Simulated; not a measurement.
# In2S3: complex band structure, part 3 of 3

Aim: the decay constants that govern tunnelling through In2S3.

PBE DFT, plane waves, PAW files (the session's first sound run).

So far, gap on path (eV): step 2 (band edges) 0.855; step 5 (band edges under strain, k-mesh 6×6×6, strain -0.04) 1.28; step 7 (band edges under strain, k-mesh 6×6×6, strain -0.02) 1.05; step 9 (band edges under strain, k-mesh 6×6×6, strain 0.02) 0.678; step 11 (band edges under strain, k-mesh 6×6×6, strain 0.04) 0.524.

## Step 13: Complex bands under strain, strain 0.04

This step: PBE DFT, plane waves, PAW files; complex bands by layer matching along the plane's normal.

The complex bands of the strained cell.

File input.yaml:

```yaml
crystal:
  lattice:
    - [5.8084051168, 0.0, 0.0]
    - [0.0, 4.12751664, 0.0]
    - [2.9042025584, 2.06375832, 6.2848894888]
  atoms:
    - { symbol: In, position: [0.1652594, 0.15688033, 0.68623934] }
    - { symbol: In, position: [0.85149874, 0.84311967, 0.31376066] }
    - { symbol: S, position: [0.89402006, 0.662563545, 0.67487291] }
    - { symbol: S, position: [0.56889297, 0.337436455, 0.32512709] }
    - { symbol: S, position: [0.27032784, 0.0, 0.0] }
kpoints:
  mp_grid: { grid: [6, 6, 6] }
scf:
  occupations: { method: fixed }
hamiltonian:
  xc: pbe
output:
  eigenvalues: true
  transmission:
    leads: [[0, 0]]
    kpoints: [[0.0, 0.0], [0.5, 0.0]]
    e_range: [-1.0, 1.52]
    de: 0.05
```

The run is started by

```console
> dft run input.yaml --threads 2 --pin off --max-ram 4096MiB --backend cpu --events-out ev --progress --plain --runs-dir out
```

Numbers of over 12 decimals in the logs are rounded to 6 here.

The program printed:

```text
[...]
Crystal: 5 atoms, lattice volume = 150.676 Å³
Basis set: ecut = 420 eV, 2915 PW (Γ)
Bands: 27, of which v1, the nominal top of the filled ones, is band 22 counted from 1 (21 counted from 0)
Symmetry: 4 space group operations
[...]
k-points: 46 of 216 (time reversal used)
[...]
k-point 45: bands = [... 18 lower, 1.8561, 2.3956, 2.6979, 3.3058, 5.9276, 6.6675, 8.4524, 8.8301, ... 1 higher]
--- Transmission ---
  basis      : 203 plane waves across, 8 finite elements along
  points     : 2, as listed
[...]
crystal 0  : S3In2, at the sites [0, 0], period 6.2849 Å: whole cells are its period
[...]
channels       : 0.000000e0 a spin
[...]
slowest decay  : 0.1166 /Å at (0.0000, 0.0000)
[key lines of the parts left out:]
SCF converged after 6 iterations
Free energy (F): -13904.374422 eV
Fermi energy:    4.021947 eV
```

Run time: 77 s. Hardware: 2 threads of Arm Neoverse N1, shared host; peak memory 0.58 GiB.

K parallel (0, 0); values up to 1.5 1/Å, a degenerate pair printed once or twice; energies at which all values exceed this have no row. Table of Im kz of the slowest decaying states by energy, zero at the highest filled level on the SCF mesh:

| energy (eV) | decay 1 (Å⁻¹) | decay 2 (Å⁻¹) | decay 3 (Å⁻¹) | decay 4 (Å⁻¹) |
| --- | --- | --- | --- | --- |
| -1.000 | 0.289 | 0.561 | 0.862 | 1.08 |
| -0.800 | 0.0505 | 0.0661 | 0.297 | 0.648 |
| -0.600 | 0.115 | 0.232 | 0.302 | 0.678 |
| -0.400 | 0.137 | 0.306 | 0.324 | 0.567 |
| -0.200 | 0.144 | 0.307 | 0.397 | 0.412 |
| 0.000 | 0.0106 | 0.140 | 0.306 | 0.463 |
| 0.200 | 0.124 | 0.303 | 0.421 | 0.532 |
| 0.400 | 0.0844 | 0.299 | 0.509 | 0.623 |
| 0.600 | 0.293 | 0.559 | 0.714 | 0.876 |
| 0.800 | 0.285 | 0.594 | 0.706 | 0.875 |
| 1.000 | 0.275 | 0.621 | 0.694 | 0.871 |
| 1.200 | 0.264 | 0.643 | 0.680 | 0.848 |
| 1.400 | 0.251 | 0.661 | 0.662 | 0.825 |

At the listed wavevectors the last open channel is at -0.05 eV and the next at +0.55 eV on the grid. At +0.25 eV, the grid energy nearest the filling level (the middle of the gap on the SCF mesh), the slowest state at the listed wavevectors decays with κ = 0.117 Å⁻¹, its amplitude falling by e over 8.6 Å; the first such run, plane (010), gave 0.135 Å⁻¹.

## Step 14: The series together

Times are for 2 threads of Arm Neoverse N1, shared host. The runs compared:

| no. | strain | decay constant at the filling level, slowest listed point (Å⁻¹) | gap on the k-mesh (eV) | time | memory (GiB) |
| --- | --- | --- | --- | --- | --- |
| 1 | -0.04 | 0.1594 | 1.277 | 43 s | 0.58 |
| 2 | -0.02 | 0.1492 | 1.054 | 49 s | 0.6 |
| 3 | 0.02 | 0.1244 | 0.6780 | 58 s | 0.65 |
| 4 | 0.04 | 0.1166 | 0.5240 | 77 s | 0.58 |

## Step 15: A repeat with changed settings: scf.convergence.dr2_threshold = 1e-11

This step: PBE DFT, plane waves, PAW files; complex bands by layer matching along the plane's normal; changed: scf.convergence.dr2_threshold = 1e-11.

This run repeats an earlier one, its twin (the complex run, plane (010)), with one setting changed (scf.convergence.dr2_threshold; files written aside). It is meant to test whether the numerical route changes the result or only the time. Where the input is shown as a difference, that is against the step before, not the twin.

input.yaml: that of step 13 with these lines changed.

```diff
@@ -2,5 +2,5 @@
   lattice:
-    - [5.8084051168, 0.0, 0.0]
-    - [0.0, 4.12751664, 0.0]
-    - [2.9042025584, 2.06375832, 6.2848894888]
+    - [5.58500492, 0.0, 0.0]
+    - [0.0, 3.968766, 0.0]
+    - [2.79250246, 1.984383, 6.04316297]
   atoms:
@@ -15,2 +15,3 @@
   occupations: { method: fixed }
+  convergence: { dr2_threshold: 1.0e-11 }
 hamiltonian:
@@ -22,3 +23,3 @@
     kpoints: [[0.0, 0.0], [0.5, 0.0]]
-    e_range: [-1.0, 1.52]
-    de: 0.05
+    e_range: [-1.0, 1.85]
+    de: 0.06
```

The program printed:

```text
[...]
Crystal: 5 atoms, lattice volume = 133.950 Å³
Basis set: ecut = 420 eV, 2627 PW (Γ)
Bands: 27, of which v1, the nominal top of the filled ones, is band 22 counted from 1 (21 counted from 0)
Symmetry: 4 space group operations
[...]
k-points: 46 of 216 (time reversal used)
[...]
SCF iter   1: F=—  HF=-13904.514049 eV  |F-HF|=—  |Δ(HF+E_count)|=         —  Δρ=8.03e-4  dr2=1.47e-3  ethr=1.77e-3  ⟨swp⟩=5.0  Hψ=4727  notcnv=0  defer=127
[...]
SCF iter  10: F=-13904.515018 eV  HF=-13904.515018 eV  |F-HF|=7.28e-12  |Δ(HF+E_count)|=  2.55e-11  Δρ=2.64e-8  dr2=1.30e-12  ethr=1.00e-12  ⟨swp⟩=8.5  Hψ=4611  notcnv=0
SCF 1 converged in 10 iterations: F = -13904.515018 eV  dr2 = 1.30e-12
[...]
transmission: 8 of 16 steps passed
transmission: 16 of 16 steps passed
SCF converged after 10 iterations
Free energy (F): -13904.515018 eV
[...]
Internal energy: -13904.515018 eV  (E = F + TS)
E sigma→0 (E₀):  -13904.515018 eV
Fermi energy:    5.254483 eV
[...]
--- Band table (eV; the first three rows and the last of 46) ---
  k-point 0: bands = [... 18 lower, 3.4235, 4.3788, 4.4680, 5.1865, 6.1089, 8.1905, 9.5622, 9.8012, ... 1 higher]
  k-point 1: bands = [... 18 lower, 3.4838, 3.9625, 4.3370, 5.2029, 6.4729, 8.0956, 9.0432, 10.1842, ... 1 higher]
  k-point 2: bands = [... 18 lower, 3.3393, 3.5843, 3.9736, 5.2369, 7.0266, 7.8881, 8.2055, 10.0281, ... 1 higher]
  k-point 45: bands = [... 18 lower, 2.8414, 3.4588, 3.8249, 4.4073, 7.5802, 8.4083, 9.8314, 10.1940, ... 1 higher]
--- Transmission ---
  basis      : 195 plane waves across, 8 finite elements along
  points     : 2, as listed
[...]
crystal 0  : S3In2, at the sites [0, 0], period 6.0432 Å: whole cells are its period
[...]
channels       : 0.000000e0 a spin
[...]
slowest decay  : 0.1353 /Å at (0.0000, 0.0000)
```

Wall time 55 s (2 threads); peak memory 0.61 GiB; 1.8 min of CPU time.

This step gave:

```yaml
free_energy: -13904.5150 eV
fermi_energy: 5.254 eV
gap_on_the_k_mesh: 0.8544 eV
level_to_which_the_leads_are_filled: 0.4272 eV from the Fermi level
decay_constant_at_the_filling_level_zone_centre: 0.1353 Å⁻¹
decay_constant_at_the_filling_level_slowest_listed_point: 0.1353 Å⁻¹
```

K parallel (0, 0); values up to 1.5 1/Å, a degenerate pair printed once or twice; energies at which all values exceed this have no row. The Im kz of the slowest decaying states by energy, zero at the highest filled level on the SCF mesh:

| energy (eV) | decay 1 (Å⁻¹) | decay 2 (Å⁻¹) | decay 3 (Å⁻¹) | decay 4 (Å⁻¹) |
| --- | --- | --- | --- | --- |
| -1.00 | 0.291 | 0.554 | 0.873 | 1.08 |
| -0.88 | 0.295 | 0.601 | 0.824 | 1.07 |
| -0.70 | 0.0935 | 0.139 | 0.299 | 0.669 |
| -0.58 | 0.116 | 0.214 | 0.301 | 0.676 |
| -0.46 | 0.132 | 0.268 | 0.302 | 0.605 |
| -0.28 | 0.147 | 0.303 | 0.332 | 0.477 |
| -0.16 | 0.152 | 0.303 | 0.345 | 0.369 |
| -0.04 | 0.155 | 0.302 | 0.404 | 0.836 |
| 0.02 | 0.155 | 0.167 | 0.301 | 0.420 |
| 0.14 | 0.154 | 0.299 | 0.365 | 0.452 |
| 0.26 | 0.149 | 0.297 | 0.442 | 0.484 |
| 0.44 | 0.135 | 0.292 | 0.508 | 0.533 |
| 0.56 | 0.120 | 0.288 | 0.538 | 0.570 |
| 0.68 | 0.0971 | 0.284 | 0.562 | 0.613 |
| 0.86 | 0.276 | 0.590 | 0.733 | 0.879 |
| 0.98 | 0.270 | 0.605 | 0.728 | 0.878 |
| 1.10 | 0.263 | 0.619 | 0.721 | 0.875 |
| 1.28 | 0.251 | 0.636 | 0.709 | 0.859 |
| 1.40 | 0.243 | 0.646 | 0.699 | 0.846 |
| 1.52 | 0.233 | 0.655 | 0.688 | 0.832 |
| 1.70 | 0.216 | 0.667 | 0.668 | 0.809 |
| 1.82 | 0.203 | 0.651 | 0.676 | 0.796 |

K parallel (0, 0). Re kz of states that move upwards against energy, zero at the highest filled level on the SCF mesh:

| energy (eV) | channel 1 (Å⁻¹) | channel 2 (Å⁻¹) |
| --- | --- | --- |
| -1.00 | -0.222 | -0.0864 |
| -0.88 | -0.146 | -0.0153 |
| -0.76 | - | - |
| -0.58 | - | - |
| -0.46 | - | - |
| -0.34 | - | - |
| -0.22 | - | - |
| -0.04 | 0.235 | - |
| 0.02 | - | - |
| 0.08 | - | - |
| 0.20 | - | - |
| 0.32 | - | - |
| 0.50 | - | - |
| 0.62 | - | - |
| 0.74 | - | - |
| 0.86 | 0.0191 | - |
| 1.04 | 0.116 | - |
| 1.16 | 0.155 | - |
| 1.28 | 0.192 | - |
| 1.40 | 0.228 | - |
| 1.58 | 0.283 | - |
| 1.70 | 0.322 | - |
| 1.82 | 0.364 | - |

K parallel (0.5, 0); values up to 1.5 1/Å, a degenerate pair printed once or twice; energies at which all values exceed this have no row. Im kz of the slowest decaying states against energy, zero at the highest filled level on the SCF mesh:

| energy (eV) | decay 1 (Å⁻¹) | decay 2 (Å⁻¹) | decay 3 (Å⁻¹) | decay 4 (Å⁻¹) |
| --- | --- | --- | --- | --- |
| -1.00 | 0.330 | 0.353 | 0.634 | 1.34 |
| -0.88 | 0.335 | 0.382 | 0.629 | 1.33 |
| -0.70 | 0.342 | 0.412 | 0.612 | 1.31 |
| -0.58 | 0.346 | 0.426 | 0.594 | 1.30 |
| -0.46 | 0.349 | 0.436 | 0.565 | 1.29 |
| -0.28 | 0.352 | 0.447 | 0.465 | 1.27 |
| -0.16 | 0.353 | 0.430 | 0.451 | 1.26 |
| -0.04 | 0.354 | 0.453 | 0.536 | 1.25 |
| 0.02 | 0.354 | 0.454 | 0.561 | 1.24 |
| 0.14 | 0.354 | 0.453 | 0.596 | 1.23 |
| 0.26 | 0.353 | 0.451 | 0.619 | 1.21 |
| 0.44 | 0.352 | 0.445 | 0.643 | 1.19 |
| 0.56 | 0.350 | 0.439 | 0.655 | 1.18 |
| 0.68 | 0.348 | 0.431 | 0.664 | 1.17 |
| 0.86 | 0.344 | 0.416 | 0.675 | 1.15 |
| 0.98 | 0.341 | 0.403 | 0.680 | 1.13 |
| 1.10 | 0.338 | 0.387 | 0.683 | 1.12 |
| 1.28 | 0.333 | 0.357 | 0.687 | 1.09 |
| 1.40 | 0.330 | 0.332 | 0.688 | 1.08 |
| 1.52 | 0.299 | 0.327 | 0.689 | 1.06 |
| 1.70 | 0.225 | 0.324 | 0.688 | 1.04 |
| 1.82 | 0.131 | 0.324 | 0.687 | 1.02 |

The least decay constant is 0.135 Å⁻¹ against 0.135 Å⁻¹ in the twin: no change within 1 %.

## Step 16: Outcome

```json
{
 "band gap": "0.855 eV",
 "least decay constant at mid-gap, normal to (010)": "0.135 Å⁻¹",
 "least decay constant on a mesh, normal to (010)": "0.136 Å⁻¹",
 "least decay constant, strain -0.04": "0.159 Å⁻¹",
 "least decay constant, strain -0.02": "0.149 Å⁻¹",
 "least decay constant, strain +0.02": "0.124 Å⁻¹",
 "least decay constant, strain +0.04": "0.117 Å⁻¹"
}
```

What this shows: With PBE, the slowest decay at the wavevectors tried is κ = 0.135 Å⁻¹, normal to (010). Through such a film the transmission near mid-gap falls as exp(−2κd), a factor of ten every 8.5 Å. A free electron under a barrier of half the gap would need a mass of 0.16 mₑ to decay at this rate. A semilocal functional narrows gaps, so real decay constants are likely larger.

[Logs are printed without paths, hosts, clocks, repeated set-up lines and the standing remarks that a program may print on its own settings, such as how far it seeks lower states.]

[Hosts, paths, dates, database ids (printed as entryN), source tags and the programs' standing remarks are cut or masked in the printed files.]
